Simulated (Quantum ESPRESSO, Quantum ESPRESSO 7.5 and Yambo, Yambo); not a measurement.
# A GW chain in Yambo: CaF2 (Fluorite)

Wanted: ground state, empty states, screening and self-energy for CaF2 (Fluorite).

Program: Quantum ESPRESSO 7.5 and Yambo 5.3.0. Level of theory: PBE and many-body steps on it, plane waves. Results are calculated unless marked as measured.

### 1. The structure

Symmetry: Fm-3m, No. 225, cubic system. The conventional cell has a = 5.462 Å, b = 5.462 Å, c = 5.462 Å, α = 90.00°, β = 90.00°, γ = 90.00°. Ca has 8 F at 2.37 Å nearest. Nearest to F lie 4 Ca at 2.37 Å. Farther neighbours and most contacts between anions are not listed.

The cell and positions come from the Crystallography Open Database and are kept as given unless a step says otherwise.

### 2. Ground state

This step: Quantum ESPRESSO 7.5; DFT, PBE, plane waves, norm-conserving pseudopotentials.

The ground-state density comes first.

Contents of pw.in:

```
&control
  calculation = 'scf'
  prefix = 'x'
  outdir = 'o'
  pseudo_dir = 'pseudo'
/
&system
  ibrav = 0
  nat = 3
  ntyp = 2
  ecutwfc = 72.0
  nbnd = 17
  force_symmorphic = .true.
/
&electrons
  conv_thr = 1e-10
  electron_maxstep = 80
  mixing_beta = 0.5
/
ATOMIC_SPECIES
  Ca 40.078 Ca.upf
  F 18.998 F.upf
CELL_PARAMETERS angstrom
  0.0000000000 2.7310000000 2.7310000000
  2.7310000000 0.0000000000 2.7310000000
  2.7310000000 2.7310000000 -0.0000000000
ATOMIC_POSITIONS crystal
  Ca 0.0000000000 0.0000000000 0.0000000000
  F 0.2500000000 0.2500000000 0.2500000000
  F 0.7500000000 0.7500000000 0.7500000000
K_POINTS automatic
  6 6 6 0 0 0
```

On the command line:

```bash
OMP_NUM_THREADS=1 mpirun -n 4 pw.x -nk 4 -in pw.in > pw.out
```

What it wrote:

```text
Program PWSCF v.7.5 starts

     This program is part of the open-source Quantum ESPRESSO suite
     for quantum simulation of materials; please cite
         "P. Giannozzi et al., J. Phys.:Condens. Matter 21 395502 (2009);
         "P. Giannozzi et al., J. Phys.:Condens. Matter 29 465901 (2017);
         "P. Giannozzi et al., J. Chem. Phys. 152 154105 (2020);
     in publications or presentations arising from this work. More details at
     Message from routine setup:
     using ibrav=0 with symmetry is DISCOURAGED, use correct ibrav instead

     G-vector sticks info

     bravais-lattice index     =            0
     lattice parameter (alat)  =       7.2985  a.u.
     unit-cell volume          =     274.9107 (a.u.)^3
     number of atoms/cell      =            3
     number of atomic types    =            2
     number of electrons       =        24.00
     number of Kohn-Sham states=           17
     kinetic-energy cutoff     =      72.0000  Ry
     charge density cutoff     =     288.0000  Ry
     scf convergence threshold =      1.0E-10
     mixing beta               =       0.5000
     number of iterations used =            8  plain     mixing
     Exchange-correlation= PBE
                           (   1   4   3   4   0   0   0)

     celldm(1)=   7.298533  celldm(2)=   0.000000  celldm(3)=   0.000000
     celldm(4)=   0.000000  celldm(5)=   0.000000  celldm(6)=   0.000000

     crystal axes: (cart. coord. in units of alat)
               a(1) = (   0.000000   0.707107   0.707107 )
               a(2) = (   0.707107   0.000000   0.707107 )
               a(3) = (   0.707107   0.707107  -0.000000 )

     reciprocal axes: (cart. coord. in units 2 pi/alat)
               b(1) = ( -0.707107  0.707107  0.707107 )
               b(2) = (  0.707107 -0.707107  0.707107 )
               b(3) = (  0.707107  0.707107 -0.707107 )
     Pseudo is Norm-conserving + core correction, Zval = 10.0
     Generated using ONCVPSP code by D. R. Hamann
     Using radial grid of 1766 points,  6 beta functions with:
     Pseudo is Norm-conserving + core correction, Zval =  7.0
     Generated using ONCVPSP code by D. R. Hamann
     Using radial grid of  832 points,  5 beta functions with:
     Ca               10.00    40.07800     Ca( 1.00)
     F                 7.00    18.99800     F ( 1.00)

     48 Sym. Ops., with inversion, found

   Cartesian axes

     site n.     atom                  positions (alat units)
         1        Ca     tau(   1) = (   0.0000000   0.0000000   0.0000000  )
         2        F      tau(   2) = (   0.3535534   0.3535534   0.3535534  )
         3        F      tau(   3) = (   1.0606602   1.0606602   1.0606602  )

     number of k points=    16
                       cart. coord. in units 2pi/alat
        k(    1) = (   0.0000000   0.0000000   0.0000000), wk =   0.0092593
        k(    2) = (   0.1178511   0.1178511  -0.1178511), wk =   0.0740741
        k(    3) = (   0.2357023   0.2357023  -0.2357023), wk =   0.0740741
        k(    4) = (  -0.3535534  -0.3535534   0.3535534), wk =   0.0370370
        k(    5) = (   0.2357023   0.0000000  -0.0000000), wk =   0.0555556
        k(    6) = (   0.3535534   0.1178511  -0.1178511), wk =   0.2222222
        k(    7) = (  -0.2357023  -0.4714045   0.4714045), wk =   0.2222222
        k(    8) = (  -0.1178511  -0.3535534   0.3535534), wk =   0.2222222
        k(    9) = (   0.0000000  -0.2357023   0.2357023), wk =   0.1111111
        k(   10) = (   0.4714045   0.0000000  -0.0000000), wk =   0.0555556
     [... 4 further rows ...]
        k(   15) = (  -0.1178511  -0.3535534   0.5892557), wk =   0.2222222
        k(   16) = (  -0.7071068   0.2357023   0.0000000), wk =   0.1111111

     Dense  grid:    22659 G-vectors     FFT dimensions: (  40,  40,  40)

     Initial potential from superposition of free atoms

     starting charge      23.9951, renormalised to      24.0000
     Starting wfcs are   13 randomized atomic wfcs +    4 random wfcs

     per-process dynamical memory:    21.7 Mb

     Self-consistent Calculation

     iteration #  1     ecut=    72.00 Ry     beta= 0.50

     total energy              =    -176.47095077 Ry
     estimated scf accuracy    <       0.32065457 Ry

     iteration #  2     ecut=    72.00 Ry     beta= 0.50

     total energy              =    -176.56034963 Ry
     estimated scf accuracy    <       0.04791954 Ry

     iteration #  3     ecut=    72.00 Ry     beta= 0.50

     total energy              =    -176.56917298 Ry
     estimated scf accuracy    <       0.00414210 Ry

     iteration #  4     ecut=    72.00 Ry     beta= 0.50

     total energy              =    -176.56948628 Ry
     estimated scf accuracy    <       0.00011609 Ry

     iteration #  5     ecut=    72.00 Ry     beta= 0.50

     total energy              =    -176.56950347 Ry
     estimated scf accuracy    <       0.00001034 Ry

     iteration #  6     ecut=    72.00 Ry     beta= 0.50

     total energy              =    -176.56950689 Ry
     estimated scf accuracy    <       0.00000808 Ry

     iteration #  7     ecut=    72.00 Ry     beta= 0.50

     total energy              =    -176.56950713 Ry
     estimated scf accuracy    <       0.00000085 Ry

     iteration #  8     ecut=    72.00 Ry     beta= 0.50

     total energy              =    -176.56950736 Ry
     estimated scf accuracy    <       0.00000002 Ry

     iteration #  9     ecut=    72.00 Ry     beta= 0.50

     total energy              =    -176.56950736 Ry
     estimated scf accuracy    <          4.7E-09 Ry

     iteration # 10     ecut=    72.00 Ry     beta= 0.50

     total energy              =    -176.56950736 Ry
     estimated scf accuracy    <          5.3E-10 Ry

     iteration # 11     ecut=    72.00 Ry     beta= 0.50

     End of self-consistent calculation

          k = 0.0000 0.0000 0.0000 (  2741 PWs)   bands (ev):

   -32.6355 -16.4595 -15.6891 -13.5664 -13.5664 -13.5664   1.3055   1.3055
     1.3055   3.1430   3.1430   3.1430  10.7279  12.5857  12.5857  14.6273
    14.6273

          k = 0.1179 0.1179-0.1179 (  2806 PWs)   bands (ev):

   -32.6273 -16.5253 -15.7617 -13.5768 -13.5768 -13.4458   1.4256   1.4256
     1.5192   2.8469   3.0209   3.0209  11.3978  12.6401  12.6401  14.3921
    14.5600

          k = 0.2357 0.2357-0.2357 (  2824 PWs)   bands (ev):

   -32.6108 -16.5952 -15.9723 -13.5974 -13.5974 -13.1934   1.7080   1.7080
     1.9335   2.3614   2.7472   2.7472  12.5975  12.7468  12.7468  14.2079
    14.4263

          k =-0.3536-0.3536 0.3536 (  2824 PWs)   bands (ev):

     [... further k-points ...]

     highest occupied, lowest unoccupied level (ev):     3.3957   10.7279

!    total energy              =    -176.56950736 Ry
     estimated scf accuracy    <          7.3E-12 Ry

     The total energy is the sum of the following terms:
     one-electron contribution =     -64.35240179 Ry
     hartree contribution      =      44.91337694 Ry
     xc contribution           =     -37.07850515 Ry
     ewald contribution        =    -120.05197736 Ry

     convergence has been achieved in  11 iterations

     XML data file, charge density, pseudopotentials, collected wavefunctions

=------------------------------------------------------------------------------=
   JOB DONE.
=------------------------------------------------------------------------------=
```

Run time: 3.9 s. Hardware: 4 MPI ranks of Arm Neoverse V2, shared host; peak memory 0.24 GiB; 15 s of CPU time.

Numbers from this step:

- total energy: -2402.3505 eV
- gap: 7.332 eV
- k of the valence top: 0, -0.5, -0.5
- k of the conduction bottom: 0, 0, 0
- least direct gap: 7.585 eV

The gap is indirect, with the least direct gap 0.25 eV higher.

### 3. Bands along the symmetry lines

Levels along a band path, at the cheap level, show where the edges lie and whether the meshes to come will hold them.

Contents of pw.in:

```
&control
  calculation = 'bands'
  prefix = 'x'
  outdir = 'o'
  pseudo_dir = 'pseudo'
/
&system
  ibrav = 0
  nat = 3
  ntyp = 2
  ecutwfc = 72.0
  nbnd = 18
  force_symmorphic = .true.
/
&electrons
  conv_thr = 1e-9
  electron_maxstep = 80
  diago_full_acc = .true.
  diago_thr_init = 5e-6
/
ATOMIC_SPECIES
  Ca 40.078 Ca.upf
  F 18.998 F.upf
CELL_PARAMETERS angstrom
  0.0000000000 2.7310000000 2.7310000000
  2.7310000000 0.0000000000 2.7310000000
  2.7310000000 2.7310000000 -0.0000000000
ATOMIC_POSITIONS crystal
  Ca 0.0000000000 0.0000000000 0.0000000000
  F 0.2500000000 0.2500000000 0.2500000000
  F 0.7500000000 0.7500000000 0.7500000000
K_POINTS crystal
  50
  0.00000000 0.00000000 0.00000000 1
  0.06250000 0.00000000 0.06250000 1
  0.12500000 0.00000000 0.12500000 1
  0.18750000 0.00000000 0.18750000 1
  0.25000000 0.00000000 0.25000000 1
  0.31250000 0.00000000 0.31250000 1
  0.37500000 0.00000000 0.37500000 1
  0.43750000 0.00000000 0.43750000 1
  0.50000000 0.00000000 0.50000000 1
  0.51562500 0.03125000 0.51562500 1
  0.53125000 0.06250000 0.53125000 1
  0.54687500 0.09375000 0.54687500 1
  0.56250000 0.12500000 0.56250000 1
  0.57812500 0.15625000 0.57812500 1
  0.59375000 0.18750000 0.59375000 1
  0.60937500 0.21875000 0.60937500 1
  0.62500000 0.25000000 0.62500000 1
  0.37500000 0.37500000 0.75000000 1
  0.32812500 0.32812500 0.65625000 1
  0.28125000 0.28125000 0.56250000 1
  0.23437500 0.23437500 0.46875000 1
  0.18750000 0.18750000 0.37500000 1
  0.14062500 0.14062500 0.28125000 1
  0.09375000 0.09375000 0.18750000 1
  0.04687500 0.04687500 0.09375000 1
  0.00000000 0.00000000 0.00000000 1
  0.06250000 0.06250000 0.06250000 1
  0.12500000 0.12500000 0.12500000 1
  0.18750000 0.18750000 0.18750000 1
  0.25000000 0.25000000 0.25000000 1
  0.31250000 0.31250000 0.31250000 1
  0.37500000 0.37500000 0.37500000 1
  0.43750000 0.43750000 0.43750000 1
  0.50000000 0.50000000 0.50000000 1
  0.50000000 0.46875000 0.53125000 1
  0.50000000 0.43750000 0.56250000 1
  0.50000000 0.40625000 0.59375000 1
  0.50000000 0.37500000 0.62500000 1
  0.50000000 0.34375000 0.65625000 1
  0.50000000 0.31250000 0.68750000 1
  0.50000000 0.28125000 0.71875000 1
  0.50000000 0.25000000 0.75000000 1
  0.50000000 0.21875000 0.71875000 1
  0.50000000 0.18750000 0.68750000 1
  0.50000000 0.15625000 0.65625000 1
  0.50000000 0.12500000 0.62500000 1
  0.50000000 0.09375000 0.59375000 1
  0.50000000 0.06250000 0.56250000 1
  0.50000000 0.03125000 0.53125000 1
  0.50000000 0.00000000 0.50000000 1
```

What it wrote:

```text
[banner, memory and clock lines left out]
Program PWSCF v.7.5 starts

     Atomic positions and unit cell read from directory:
     o/x.save/

     Message from routine setup:
     using ibrav=0 with symmetry is DISCOURAGED, use correct ibrav instead

     G-vector sticks info

     bravais-lattice index     =            0
     lattice parameter (alat)  =       7.2985  a.u.
     unit-cell volume          =     274.9107 (a.u.)^3
     number of atoms/cell      =            3
     number of atomic types    =            2
     number of electrons       =        24.00
     number of Kohn-Sham states=           18
     kinetic-energy cutoff     =      72.0000  Ry
     charge density cutoff     =     288.0000  Ry
     Exchange-correlation= PBE
                           (   1   4   3   4   0   0   0)

     celldm(1)=   7.298533  celldm(2)=   0.000000  celldm(3)=   0.000000
     celldm(4)=   0.000000  celldm(5)=   0.000000  celldm(6)=   0.000000

     crystal axes: (cart. coord. in units of alat)
               a(1) = (   0.000000   0.707107   0.707107 )
               a(2) = (   0.707107   0.000000   0.707107 )
               a(3) = (   0.707107   0.707107  -0.000000 )

     reciprocal axes: (cart. coord. in units 2 pi/alat)
               b(1) = ( -0.707107  0.707107  0.707107 )
               b(2) = (  0.707107 -0.707107  0.707107 )
               b(3) = (  0.707107  0.707107 -0.707107 )
     Pseudo is Norm-conserving + core correction, Zval = 10.0
     Generated using ONCVPSP code by D. R. Hamann
     Using radial grid of 1766 points,  6 beta functions with:
     Pseudo is Norm-conserving + core correction, Zval =  7.0
     Generated using ONCVPSP code by D. R. Hamann
     Using radial grid of  832 points,  5 beta functions with:
     Ca               10.00    40.07800     Ca( 1.00)
     F                 7.00    18.99800     F ( 1.00)

     48 Sym. Ops., with inversion, found

   Cartesian axes

     site n.     atom                  positions (alat units)
         1        Ca     tau(   1) = (   0.0000000   0.0000000   0.0000000  )
         2        F      tau(   2) = (   0.3535534   0.3535534   0.3535534  )
         3        F      tau(   3) = (   1.0606602   1.0606602   1.0606602  )

     number of k points=    50
                       cart. coord. in units 2pi/alat
        k(    1) = (   0.0000000   0.0000000   0.0000000), wk =   0.0400000
        k(    2) = (   0.0000000   0.0883883   0.0000000), wk =   0.0400000
        k(    3) = (   0.0000000   0.1767767   0.0000000), wk =   0.0400000
[...]
[... 38 further rows ...]
        k(   49) = (   0.0441942   0.7071068   0.0000000), wk =   0.0400000
        k(   50) = (   0.0000000   0.7071068   0.0000000), wk =   0.0400000

     Dense  grid:    22659 G-vectors     FFT dimensions: (  40,  40,  40)

     The potential is recalculated from file :
     o/x.save/charge-density

     Starting wfcs are   13 randomized atomic wfcs +    5 random wfcs

     Band Structure Calculation

     End of band structure calculation

          k = 0.0000 0.0000 0.0000 (  2741 PWs)   bands (ev):

   -32.6355 -16.4595 -15.6891 -13.5664 -13.5664 -13.5664   1.3055   1.3055
     1.3055   3.1429   3.1429   3.1429  10.7279  12.5857  12.5857  14.6273
    14.6273  14.6273

          k = 0.0000 0.0884 0.0000 (  2790 PWs)   bands (ev):

   -32.6338 -16.4750 -15.7012 -13.5704 -13.5704 -13.5390   1.3165   1.3165
[...]
14.6099  14.6099

          k = 0.0000 0.1768 0.0000 (  2806 PWs)   bands (ev):

[...]
14.5632  14.5632

          k =-0.0000 0.2652 0.0000 (  2834 PWs)   bands (ev):

[...]
k = 0.0000 0.4419-0.0000 (  2850 PWs)   bands (ev):

[...]
k =-0.0000 0.5303 0.0000 (  2830 PWs)   bands (ev):

[...]
k = 0.0000 0.6187-0.0000 (  2830 PWs)   bands (ev):

[...]
k = 0.4640 0.4640-0.0000 (  2846 PWs)   bands (ev):

[...]
k = 0.3315 0.3315-0.0000 (  2846 PWs)   bands (ev):

[...]
k = 0.3094 0.7071-0.0000 (  2834 PWs)   bands (ev):

[...]
k = 0.2210 0.7071-0.0000 (  2842 PWs)   bands (ev):

[...]
k = 0.1768 0.7071-0.0000 (  2842 PWs)   bands (ev):

[...]
k = 0.0442 0.7071 0.0000 (  2836 PWs)   bands (ev):

[...]
14.2745  16.7948

          k = 0.0000 0.7071 0.0000 (  2874 PWs)   bands (ev):

   -32.5917 -16.8005 -15.9923 -13.6693 -13.6693 -12.8914   0.7128   1.7583
     1.7583   3.0374   3.0374   3.3957  11.5404  12.9370  13.4933  14.2738
    14.2738  16.7353

     XML data file, pseudopotentials, collected wavefunctions
```

Run time: 3.9 s. Hardware: 4 MPI ranks; peak memory 0.21 GiB; 15 s of CPU time.

Numbers from this step:

| Quantity | Value |
| --- | --- |
| gap | 7.332 eV |
| k of the valence top | 0.5, 0, 0.5 |
| k of the conduction bottom | 0, 0, 0 |
| least direct gap | 7.585 eV |

The gap is 7.332 eV, as in the run before at this level.

Electronic bands along the path, in eV, zero at the top of the highest filled band:

```csv
point,band 9,band 10,band 11,band 12,band 13,band 14,band 15,band 16
Γ,-2.09,-0.25,-0.25,-0.25,7.33,9.19,9.19,11.23
halfway,-1.60,-1.13,-0.25,-0.25,8.63,9.51,9.61,10.51
X,-1.64,-0.36,-0.36,0.00,8.14,9.54,10.10,10.88
halfway,-1.60,-0.43,-0.38,-0.02,8.22,9.59,10.02,10.67
U,-1.49,-0.64,-0.44,-0.10,8.40,9.73,9.83,10.36
jump to K,-1.49,-0.64,-0.44,-0.10,8.40,9.73,9.83,10.36
halfway,-1.33,-1.17,-0.80,-0.22,8.82,9.29,9.58,10.57
Γ,-2.09,-0.25,-0.25,-0.25,7.33,9.19,9.19,11.23
halfway,-1.67,-0.81,-0.50,-0.50,8.63,9.30,9.30,10.85
L,-1.28,-1.23,-0.83,-0.83,9.40,9.40,9.77,10.77
halfway,-1.26,-0.96,-0.49,-0.42,8.75,9.58,9.88,10.33
W,-1.03,-1.03,-0.27,-0.09,8.47,9.76,9.95,9.95
halfway,-1.47,-0.56,-0.32,-0.04,8.29,9.64,9.95,10.48
X,-1.64,-0.36,-0.36,0.00,8.14,9.54,10.10,10.88
```

[end of part 1 of 3]

[Paths, hosts, dates, memory and timing lines, banners, echoed tables and standing remarks are left out of the program output.]

[Logs are printed without paths, hosts, clocks, repeated set-up lines and the standing remarks that a program may print on its own settings, such as how far it seeks lower states.]

[Runs of the session that timed out or met a known fault of the program may be left out.]

[Hosts, paths, dates, database ids (printed as entryN), source tags and the programs' standing remarks are cut or masked in the printed files.]
